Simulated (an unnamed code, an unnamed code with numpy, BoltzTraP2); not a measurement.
## MoS2: hole mobility, acoustic against temperature, fitted and tested on a withheld row

System: MoS2, 1 Mo and 2 S in the cell, space group R3m. Cell as run: a = 6.539, b = 6.539, c = 6.539 Å, angles 27.8, 27.8, 27.8°, 3 atoms. From the study “What limits the mobility in MoS2”.

Method: DFT PBEsol, scalar-relativistic, plane waves, PAW (unnamed code). Settings shared by all rows: cutoff 420 eV. The relaxation-time mobilities include in-scattering, computed again from the inputs after a first pass without it. Two models stand side by side: the polaron model dresses the carrier and counts polar modes alone, while the relaxation-time model keeps the bare mass and adds acoustic and impurity scattering, so their mobilities need not agree. Hellwarth's formula also reads low where kT is well under the phonon energy, by about 3kT/2ħω. These are closed-form models on parabolic, isotropic bands, good for trends.

Models at n = N_ionised = 1e16 cm^-3; no intervalley or optical deformation scattering.

Results; the value marked ? is withheld:

```
temperature (K)  hole mobility, acoustic (cm²/Vs)
            100                              3190
            150                              1740
            200                              1130
            300                               614
            400                               399
            500                                 ?
            700                               172
```

What hole mobility, acoustic should the row at temperature = 500 K hold? Fit a suitable law to the other rows.

**Law.** Phonon-limited mobilities often follow a power of the temperature over a limited range, a straight line of ln μ against ln T. Only rows from 200 K up are used. In symbols, ln μ = c0 + c1 ln T, with hole mobility, acoustic in cm²/Vs.

**Fit.** Least squares on 4 rows: the means are 5.88617 for ln T and 6.14663 for ln μ; the sums about the means are Sxx = 0.832076 and Sxy = -1.25012. So c1 = Sxy/Sxx = -1.5024 and c0 = 6.14663 − c1 × 5.88617 = 14.99.

```
temperature (K)    ln T    ln μ  computed     fit  computed − fit
            200  5.2983  7.0300      1130  1129.8             0.2
            300  5.7038  6.4200       614   614.4            -0.4
            400  5.9915  5.9890       399   398.8             0.2
            700  6.5511  5.1475       172   172.0             0.0
```

The exponent is c1 = -1.5, so μ goes as T^-1.5 over this range. This recovers the T^(−3/2) law that the deformation-potential formula has built in.

**Prediction.** At temperature = 500 K, ln T = 6.2146, the fit gives ln μ = 5.6532, so the law predicts 285.2 cm²/Vs. The computed value is 286 cm²/Vs, 0.8 above the prediction (0.3 % of it). The row lies between fitted rows, so this is an interpolation.

Wall times in the study that this comes from, which may hold more runs than are used here (PBEsol, MoS2, 3 atoms), all on 2 threads of Intel Xeon Platinum 8375C at 2.90GHz (Ice Lake), shared host:

| program | run | k-mesh | cutoff | dense mesh | runs | wall time |
| --- | --- | --- | --- | --- | --- | --- |
| unnamed code | SCF | 6×6×6 | 420 eV | – | 1 | 3 s |
| unnamed code | cell relaxation | 12×12×12 | 420 eV | – | 2 | 17 to 62 s each |
| unnamed code | SCF | 12×12×12 | 420 eV | – | 1 | 6 s |
| unnamed code | SCF, dense-mesh levels and bands, from a saved state | 12×12×12 | 420 eV | 18×18×18 | 1 | 27 s |
| unnamed code | SCF and states at listed k-points, from a saved state | 12×12×12 | 420 eV | – | 3 | 12 to 14 s each |
| BoltzTraP2 | BoltzTraP2 interpolation and integration | – | – | 18×18×18 | 1 | 8.1 s |
| unnamed code | relaxation of atoms and states at listed k-points | 9×9×9 | 420 eV | – | 6 | 14 to 47 s each |
| unnamed code | DFPT phonons | 12×12×12 | 420 eV | – | 1 | 6.2 min |

[Launcher and loader lines and one remark on files are left out of these logs.]

[Logs are printed without paths, hosts, clocks, repeated set-up lines and the standing remarks that a program may print on its own settings, such as how far it seeks lower states.]

[Hosts, paths, dates, database ids (printed as entryN), source tags and the programs' standing remarks are cut or masked in the printed files.]
